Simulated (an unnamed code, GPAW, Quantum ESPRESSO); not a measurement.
# Angle-resolved view of the (111) face of fcc Al (6-atom slab), part 6 of 8

How far below the vacuum do the levels of the (111) face of fcc Al (6-atom slab) lie, and where along the normal do they sit?

Measurements to set the runs against:
- Work function, clean Al(111): 4.24 eV (quoted literature experimental value). Quoted in “Microstructure, Corrosion and Mechanical Properties of TiC Particles/Al-5Mg Composite Fillers for Tungsten Arc Welding of 5083 Aluminum Alloy”, 2019, pmc:6766326.

unnamed code, Quantum ESPRESSO 7.5 and GPAW 26.7.0; DFT, PBE, plane-wave PAW, default files, scalar-relativistic (the session's first sound run).

So far, work function, upper face (eV): step 3 (relaxing the atoms, PBE) 4.09; step 4 (layer-resolved bands, DOS and potential, PBE) 4.05; step 5 (with PBEsol) 4.10; step 7 (Quantum ESPRESSO: planar potential) 4.05.

## 8. Projected DOS and spectra

Level of this step: DFT, PBE, plane waves, ultrasoft GBRV pseudopotentials, scalar-relativistic (Quantum ESPRESSO).

projwfc.x splits the states by atom and shell, which the spectra need, since each shell has its own cross section.

File projwfc.in:

```
&projwfc
  prefix = 'pes'
  outdir = './tmp'
  filpdos = 'pes'
  ngauss = 0
  degauss = 0.01102
  DeltaE = 0.05
  Emin = -27.25
  Emax = 14.75
/
```

Run with:

```sh
> OMP_NUM_THREADS=1 mpirun -n 8 projwfc.x -in projwfc.in > projwfc.out
```

The log of the run:

```text
[banner, memory and clock lines left out]
Program PROJWFC v.7.5 starts

          URL

     ./tmp/pes.save/

     IMPORTANT: XC functional enforced from input :
     Exchange-correlation= PBE
                           (   1   4   3   4   0   0   0)
     Any further DFT definition will be discarded
     Please, verify this is what you really want

     negative rho (up, down):  1.100E-04 0.000E+00

     Gaussian broadening (read from input): ngauss,degauss=   0    0.011020

     Calling projwave ....
     one sub-group per band group will be used

     linear algebra parallelized on   4 procs

  Problem Sizes
  natomwfc =           24
  nx       =           12
  nbnd     =           17
  nkstot   =           37
  npwx     =          695
  nkb      =           54

     Atomic states used for projection
     (read from pseudopotential files):

     state #   1: atom   1 (Al ), wfc  1 (l=0 m= 1)
     state #   2: atom   1 (Al ), wfc  2 (l=1 m= 1)
     state #   3: atom   1 (Al ), wfc  2 (l=1 m= 2)
     state #   4: atom   1 (Al ), wfc  2 (l=1 m= 3)
     state #   5: atom   2 (Al ), wfc  1 (l=0 m= 1)
     state #   6: atom   2 (Al ), wfc  2 (l=1 m= 1)
     state #   7: atom   2 (Al ), wfc  2 (l=1 m= 2)
     state #   8: atom   2 (Al ), wfc  2 (l=1 m= 3)
     state #   9: atom   3 (Al ), wfc  1 (l=0 m= 1)
     state #  10: atom   3 (Al ), wfc  2 (l=1 m= 1)
     state #  11: atom   3 (Al ), wfc  2 (l=1 m= 2)
     state #  12: atom   3 (Al ), wfc  2 (l=1 m= 3)
     state #  13: atom   4 (Al ), wfc  1 (l=0 m= 1)
     state #  14: atom   4 (Al ), wfc  2 (l=1 m= 1)
     state #  15: atom   4 (Al ), wfc  2 (l=1 m= 2)
     state #  16: atom   4 (Al ), wfc  2 (l=1 m= 3)
     state #  17: atom   5 (Al ), wfc  1 (l=0 m= 1)
     state #  18: atom   5 (Al ), wfc  2 (l=1 m= 1)
     state #  19: atom   5 (Al ), wfc  2 (l=1 m= 2)
     state #  20: atom   5 (Al ), wfc  2 (l=1 m= 3)
     state #  21: atom   6 (Al ), wfc  1 (l=0 m= 1)
     state #  22: atom   6 (Al ), wfc  2 (l=1 m= 1)
     state #  23: atom   6 (Al ), wfc  2 (l=1 m= 2)
     state #  24: atom   6 (Al ), wfc  2 (l=1 m= 3)

 k =   0.0000000000  0.0000000000  0.0000000000
==== e(   1) =    -8.21272 eV ====
     psi = 0.254*[#   9]+0.254*[#  13]+0.154*[#   5]+0.154*[#  17]+0.044*[#   1]
          +0.044*[#  21]+0.022*[#   2]+0.022*[#  22]+0.021*[#   6]+0.021*[#  18]
          +0.003*[#  10]+0.003*[#  14]
    |psi|^2 = 0.995
==== e(   2) =    -7.69462 eV ====
     psi = 0.197*[#   5]+0.197*[#  17]+0.112*[#  10]+0.112*[#  14]+0.107*[#   1]
          +0.107*[#  21]+0.045*[#   9]+0.045*[#  13]+0.034*[#   2]+0.034*[#  22]
          +0.003*[#   6]+0.003*[#  18]
    |psi|^2 = 0.995
==== e(   3) =    -6.85421 eV ====
     psi = 0.154*[#   1]+0.154*[#  21]+0.129*[#   6]+0.129*[#  18]+0.080*[#  10]
          +0.080*[#  14]+0.064*[#   9]+0.064*[#  13]+0.057*[#   5]+0.057*[#  17]
          +0.013*[#   2]+0.013*[#  22]
    |psi|^2 = 0.995
==== e(   4) =    -5.78863 eV ====
     psi = 0.199*[#   6]+0.199*[#  18]+0.171*[#   1]+0.171*[#  21]+0.072*[#   9]
          +0.072*[#  13]+0.051*[#  10]+0.051*[#  14]+0.003*[#   5]+0.003*[#  17]

    |psi|^2 = 0.995
==== e(   5) =    -4.39386 eV ====
     psi = 0.162*[#  10]+0.162*[#  14]+0.159*[#   1]+0.159*[#  21]+0.080*[#   5]
          +0.080*[#  17]+0.047*[#   6]+0.047*[#  18]+0.032*[#   2]+0.032*[#  22]
          +0.016*[#   9]+0.016*[#  13]
    |psi|^2 = 0.993
==== e(   6) =    -2.68774 eV ====
     psi = 0.131*[#   1]+0.131*[#  21]+0.122*[#   9]+0.122*[#  13]+0.112*[#   2]
          +0.112*[#  22]+0.101*[#   5]+0.101*[#  17]+0.022*[#   6]+0.022*[#  18]
          +0.003*[#  10]+0.003*[#  14]
    |psi|^2 = 0.984
==== e(   7) =    -0.97417 eV ====
     psi = 0.177*[#   2]+0.177*[#  22]+0.127*[#  10]+0.127*[#  14]+0.110*[#   6]
          +0.110*[#  18]+0.067*[#   1]+0.067*[#  21]+0.010*[#   5]+0.010*[#  17]
          +0.002*[#   9]+0.002*[#  13]
    |psi|^2 = 0.985
==== e(   8) =     1.13156 eV ====
     psi = 0.200*[#   2]+0.200*[#  22]+0.144*[#   9]+0.144*[#  13]+0.067*[#   5]
          +0.067*[#  17]+0.053*[#   6]+0.053*[#  18]+0.012*[#  10]+0.012*[#  14]
          +0.005*[#   1]+0.005*[#  21]
    |psi|^2 = 0.962
==== e(   9) =     3.21681 eV ====
     psi = 0.195*[#   2]+0.195*[#  22]+0.180*[#   5]+0.180*[#  17]+0.057*[#  10]
          +0.057*[#  14]+0.026*[#   9]+0.026*[#  13]+0.012*[#   1]+0.012*[#  21]
          +0.003*[#   6]+0.003*[#  18]
    |psi|^2 = 0.946
==== e(  10) =     5.11490 eV ====
     psi = 0.135*[#   2]+0.135*[#  22]+0.101*[#   6]+0.101*[#  18]+0.070*[#   9]
          +0.070*[#  13]+0.052*[#   5]+0.052*[#  17]+0.045*[#   1]+0.045*[#  21]
          +0.012*[#  10]+0.012*[#  14]
    |psi|^2 = 0.829
==== e(  11) =     6.18658 eV ====
     psi = 0.035*[#   6]+0.035*[#  18]+0.032*[#   9]+0.032*[#  13]+0.021*[#   2]
          +0.021*[#  22]+0.018*[#  10]+0.018*[#  14]+0.009*[#   1]+0.009*[#  21]
          +0.002*[#   5]+0.002*[#  17]
    |psi|^2 = 0.233
==== e(  12) =     7.37407 eV ====
     psi = 0.037*[#  10]+0.037*[#  14]+0.016*[#   5]+0.016*[#  17]+0.015*[#   9]
          +0.015*[#  13]+0.001*[#   1]+0.001*[#  21]
    |psi|^2 = 0.140
==== e(  13) =     7.57003 eV ====
     psi = 0.057*[#   6]+0.057*[#  18]+0.042*[#   9]+0.042*[#  13]+0.024*[#   2]
          +0.024*[#  22]+0.020*[#  10]+0.020*[#  14]+0.016*[#   1]+0.016*[#  21]

    |psi|^2 = 0.321
==== e(  14) =     9.84041 eV ====
     psi = 0.040*[#   6]+0.040*[#  18]+0.025*[#   9]+0.025*[#  13]+0.013*[#   1]
          +0.013*[#  21]+0.010*[#  10]+0.010*[#  14]+0.003*[#   2]+0.003*[#  22]

    |psi|^2 = 0.184
==== e(  15) =    10.02370 eV ====
     psi = 0.066*[#  10]+0.066*[#  14]+0.015*[#   5]+0.015*[#  17]+0.014*[#   6]
          +0.014*[#  18]+0.005*[#   9]+0.005*[#  13]+0.004*[#   2]+0.004*[#  22]
          +0.002*[#   1]+0.002*[#  21]
    |psi|^2 = 0.213
==== e(  16) =    12.91989 eV ====
     psi = 0.050*[#  10]+0.050*[#  14]+0.025*[#   6]+0.025*[#  18]+0.011*[#   5]
          +0.011*[#  17]+0.006*[#   1]+0.006*[#  21]+0.001*[#   9]+0.001*[#  13]

    |psi|^2 = 0.187
[...]
+0.005*[#  13]+0.002*[#  10]+0.002*[#  14]
[...]
k =   0.0000000000  0.0641500299  0.0000000000
[...]
+0.039*[#  21]+0.021*[#   2]+0.021*[#  22]+0.019*[#   6]+0.019*[#  18]
[...]
+0.002*[#   3]+0.002*[#   4]+0.002*[#  23]+0.002*[#  24]
[...]
+0.002*[#  11]+0.002*[#  12]+0.002*[#  15]+0.002*[#  16]
[...]
+0.002*[#   7]+0.002*[#   8]+0.002*[#  19]+0.002*[#  20]
[...]
+0.002*[#  12]+0.002*[#  15]+0.002*[#  16]
[...]
+0.002*[#   7]+0.002*[#   8]+0.002*[#  19]+0.002*[#  20]
[...]
+0.001*[#  13]
[...]
+0.003*[#  18]
[...]
+0.001*[#  16]
[...]
+0.013*[#  13]+0.001*[#   3]+0.001*[#   4]
[...]
+0.002*[#  11]+0.002*[#  12]+0.002*[#  15]+0.002*[#  16]
[...]
+0.003*[#  12]+0.003*[#  15]+0.003*[#  16]
[...]
+0.001*[#  21]
[...]
+0.008*[#  17]+0.002*[#   1]+0.002*[#  21]
[...]
+0.006*[#  21]+0.006*[#   9]+0.006*[#  13]
[...]
k =   0.0000000000  0.1283000598  0.0000000000
[...]
+0.006*[#  23]+0.006*[#  24]+0.002*[#  10]+0.002*[#  14]
[...]
+0.006*[#  15]+0.006*[#  16]+0.002*[#   6]+0.002*[#  18]
[...]
+0.007*[#   7]+0.007*[#   8]+0.007*[#  19]+0.007*[#  20]
[...]
+0.008*[#  16]+0.003*[#   5]+0.003*[#  17]
[...]
+0.001*[#  11]+0.001*[#  12]+0.001*[#  15]+0.001*[#  16]
[...]
+0.007*[#  19]+0.007*[#  20]+0.003*[#  10]+0.003*[#  14]
[...]
+0.001*[#  13]
[...]
+0.001*[#   3]+0.001*[#   4]+0.001*[#  23]+0.001*[#  24]
[...]
+0.001*[#   3]+0.001*[#   4]+0.001*[#  23]+0.001*[#  24]
[...]
+0.001*[#  17]
[...]
+0.001*[#   4]+0.001*[#  23]+0.001*[#  24]
[...]
+0.003*[#  10]+0.003*[#  14]
[...]
+0.003*[#   1]+0.003*[#  21]+0.002*[#   2]+0.002*[#  22]
[...]
+0.004*[#   1]+0.004*[#  21]+0.003*[#   2]+0.003*[#  22]
[...]
+0.011*[#   6]+0.011*[#  18]+0.002*[#   2]+0.002*[#  22]
[...]
k =   0.0000000000  0.1924500897  0.0000000000
[...]
+0.008*[#  23]+0.008*[#  24]+0.002*[#  10]+0.002*[#  14]
[...]
+0.010*[#  15]+0.010*[#  16]
[...]
+0.015*[#  16]+0.003*[#   5]+0.003*[#  17]
[...]
+0.001*[#   8]+0.001*[#  19]+0.001*[#  20]
[...]
+0.004*[#   8]+0.004*[#  19]+0.004*[#  20]
[...]
+0.028*[#   8]+0.028*[#  19]+0.028*[#  20]
[...]
+0.002*[#  19]+0.002*[#  20]
[...]
k =   0.0000000000  0.2566001197  0.0000000000
[...]
+0.014*[#  15]+0.014*[#  16]
[...]
+0.001*[#  19]+0.001*[#  20]
[...]
+0.002*[#   8]+0.002*[#  19]+0.002*[#  20]
[...]
+0.006*[#  17]
[...]
k =   0.0000000000  0.3207501496  0.0000000000
[...]
+0.003*[#   8]+0.003*[#  19]+0.003*[#  20]
[...]
+0.005*[#  17]
[...]
k =   0.0000000000  0.3849001795  0.0000000000
[...]
k =   0.0000000000  0.4490502094  0.0000000000
[...]
k =   0.0000000000  0.5132002393  0.0000000000
[...]
k =   0.0000000000 -0.5773502692  0.0000000000
[...]
+0.005*[#  18]+0.003*[#   2]+0.003*[#  22]
[...]
k =   0.0555555556  0.0962250449  0.0000000000
[...]
+0.001*[#  13]
[...]
+0.001*[#  17]
[...]
+0.005*[#  21]
[...]
k =   0.0555555556  0.1603750748  0.0000000000
[...]
+0.002*[#   8]+0.002*[#  19]+0.002*[#  20]
[...]
+0.020*[#  21]+0.016*[#   9]+0.016*[#  13]
[...]
k =   0.0555555556  0.2245251047  0.0000000000
[...]
+0.019*[#  16]+0.003*[#   5]+0.003*[#  17]
[...]
+0.002*[#   8]+0.002*[#  19]+0.002*[#  20]
[...]
k =   0.0555555556  0.2886751346  0.0000000000
[...]
+0.003*[#   8]+0.003*[#  19]+0.003*[#  20]
[...]
+0.012*[#   4]+0.012*[#  23]+0.012*[#  24]
[...]
k =   0.0555555556  0.3528251645  0.0000000000
[...]
+0.03
[... cut ...]
 18]
[...]
k =   0.1111111111 -0.5773502692  0.0000000000
[...]
+0.002*[#  11]+0.002*[#  12]+0.002*[#  15]+0.002*[#  16]
[...]
+0.002*[#   9]+0.002*[#  13]
[...]
k =   0.1666666667  0.2886751346  0.0000000000
[...]
+0.008*[#   6]+0.008*[#  18]
[...]
+0.018*[#  15]+0.018*[#  16]
[...]
+0.022*[#  19]+0.022*[#  20]+0.014*[#   2]+0.014*[#  22]
[...]
+0.002*[#  19]+0.002*[#  20]
[...]
+0.005*[#  11]+0.005*[#  12]+0.005*[#  15]+0.005*[#  16]
[...]
+0.023*[#   6]+0.023*[#  18]+0.002*[#  10]+0.002*[#  14]
[...]
+0.003*[#   8]+0.003*[#  19]+0.003*[#  20]
[...]
+0.002*[#  23]+0.002*[#  24]
[...]
+0.007*[#  24]
[...]
+0.004*[#   5]+0.004*[#  17]+0.003*[#  10]+0.003*[#  14]
[...]
+0.006*[#  10]+0.006*[#  14]+0.001*[#   6]+0.001*[#  18]
    |psi|^2 = 0.871
==== e(  12) =     5.79256 eV ====
     psi = 0.100*[#  11]+0.100*[#  12]+0.100*[#  15]+0.100*[#  16]+0.054*[#   5]
[...]
+0.004*[#  23]+0.004*[#  24]
    |psi|^2 = 0.889
==== e(  13) =     5.92272 eV ====
     psi = 0.130*[#   5]+0.130*[#  17]+0.070*[#   7]+0.070*[#   8]+0.070*[#  19]
[...]
+0.019*[#  13]+0.004*[#   6]+0.004*[#  18]
    |psi|^2 = 0.917
==== e(  14) =     6.54582 eV ====
     psi = 0.109*[#   3]+0.109*[#   4]+0.109*[#  23]+0.109*[#  24]+0.079*[#   5]
[...]
+0.005*[#   6]+0.005*[#  18]+0.002*[#  10]+0.002*[#  14]
    |psi|^2 = 0.879
==== e(  15) =     6.60740 eV ====
     psi = 0.089*[#   9]+0.089*[#  13]+0.064*[#   1]+0.064*[#  21]+0.059*[#  11]
[...]
|psi|^2 = 0.847
==== e(  16) =     7.17949 eV ====
     psi = 0.086*[#   2]+0.086*[#  22]+0.056*[#   6]+0.056*[#  18]+0.039*[#  11]
[...]
+0.014*[#  23]+0.014*[#  24]
    |psi|^2 = 0.750
==== e(  17) =     7.31953 eV ====
     psi = 0.085*[#   3]+0.085*[#   4]+0.085*[#  23]+0.085*[#  24]+0.074*[#   6]
          +0.074*[#  18]+0.058*[#   9]+0.058*[#  13]+0.032*[#   2]+0.032*[#  22]
          +0.031*[#  11]+0.031*[#  12]+0.031*[#  15]+0.031*[#  16]+0.017*[#   1]
          +0.017*[#  21]+0.007*[#   7]+0.007*[#   8]+0.007*[#  19]+0.007*[#  20]
          +0.004*[#  10]+0.004*[#  14]+0.001*[#   5]+0.001*[#  17]
    |psi|^2 = 0.864

 k =   0.1666666667  0.3528251645  0.0000000000
==== e(   1) =    -5.48662 eV ====
     psi = 0.101*[#   9]+0.101*[#  13]+0.093*[#  11]+0.093*[#  12]+0.093*[#  15]
          +0.093*[#  16]+0.057*[#   5]+0.057*[#  17]+0.053*[#   7]+0.053*[#   8]
          +0.053*[#  19]+0.053*[#  20]+0.011*[#   1]+0.011*[#  21]+0.011*[#   3]
          +0.011*[#   4]+0.011*[#  23]+0.011*[#  24]+0.008*[#   2]+0.008*[#  22]
          +0.006*[#   6]+0.006*[#  18]
    |psi|^2 = 0.995
==== e(   2) =    -4.97603 eV ====
     psi = 0.100*[#   5]+0.100*[#  17]+0.083*[#   7]+0.083*[#   8]+0.083*[#  19]
          +0.083*[#  20]+0.040*[#   1]+0.040*[#  21]+0.036*[#   3]+0.036*[#   4]
          +0.036*[#  23]+0.036*[#  24]+0.034*[#  10]+0.034*[#  14]+0.024*[#   9]
          +0.024
```

This step gave:

```
share of occupied states in no projected shell : 0.0158 of the occupied states in the window
DOS at the Fermi level                         : 2.720 states/eV/cell
```

The DOS has structure finer than the step of the table below, so its rows give means over 0.5 eV, whole bins alone (the curve runs from -11.4 to 2.01 eV). Peaks (eV: height): total -4.99: 2.45, -2.89: 2.77, -2.09: 2.52, -1.29: 2.83, -0.59: 3.43, -0.09: 2.77, 1.31: 3.37; Al 3p -8.19: 0.961, -4.99: 1.58, -2.79: 2.01, -2.09: 1.89, -1.29: 1.90, -0.49: 2.20, 1.31: 2.19; Al 3s -4.99: 0.853, -4.39: 0.697, -2.89: 0.72, -2.09: 0.586, -1.29: 0.854, -0.59: 1.09, 1.01: 1.03.

Table of DOS by E, zero at the Fermi level; means over each step; values in states/eV/cell:

```
E (eV)  total   Al 3p  Al 3s
 -11.0  0.130  0.0270  0.102
 -10.5  0.420   0.154  0.263
 -10.0  0.605   0.292  0.309
  -9.5  0.826   0.453  0.368
  -9.0  0.937   0.561  0.372
  -8.5   1.05   0.647  0.400
  -8.0   1.19   0.754  0.432
  -7.5   1.33   0.864  0.453
  -7.0   1.44   0.924  0.511
  -6.5   1.54    1.00  0.528
  -6.0   1.60    1.06  0.529
  -5.5   1.54   0.991  0.542
  -5.0   2.10    1.34  0.744
  -4.5   1.73    1.13  0.587
  -4.0   2.07    1.40  0.648
  -3.5   2.03    1.41  0.601
  -3.0   2.53    1.87  0.627
  -2.5   2.04    1.52  0.488
  -2.0   2.26    1.71  0.509
  -1.5   2.33    1.57  0.698
  -1.0   2.16    1.38  0.706
  -0.5   2.82    1.84  0.859
   0.0   2.64    1.79  0.718
   0.5   2.35    1.50  0.713
   1.0   3.02    1.91  0.902
   1.5   2.93    1.91  0.780
```

(Continued in part 7 of 8.)

[Logs are printed without paths, hosts, clocks, repeated set-up lines and the standing remarks that a program may print on its own settings, such as how far it seeks lower states.]

[Hosts, paths, dates, database ids (printed as entryN), source tags and the programs' standing remarks are cut or masked in the printed files.]

[Maps of the electrostatic potential energy from the unnamed code leave out the sawtooth potential of an applied field or a dipole correction, so their vacuum need not be flat; work functions include it.]
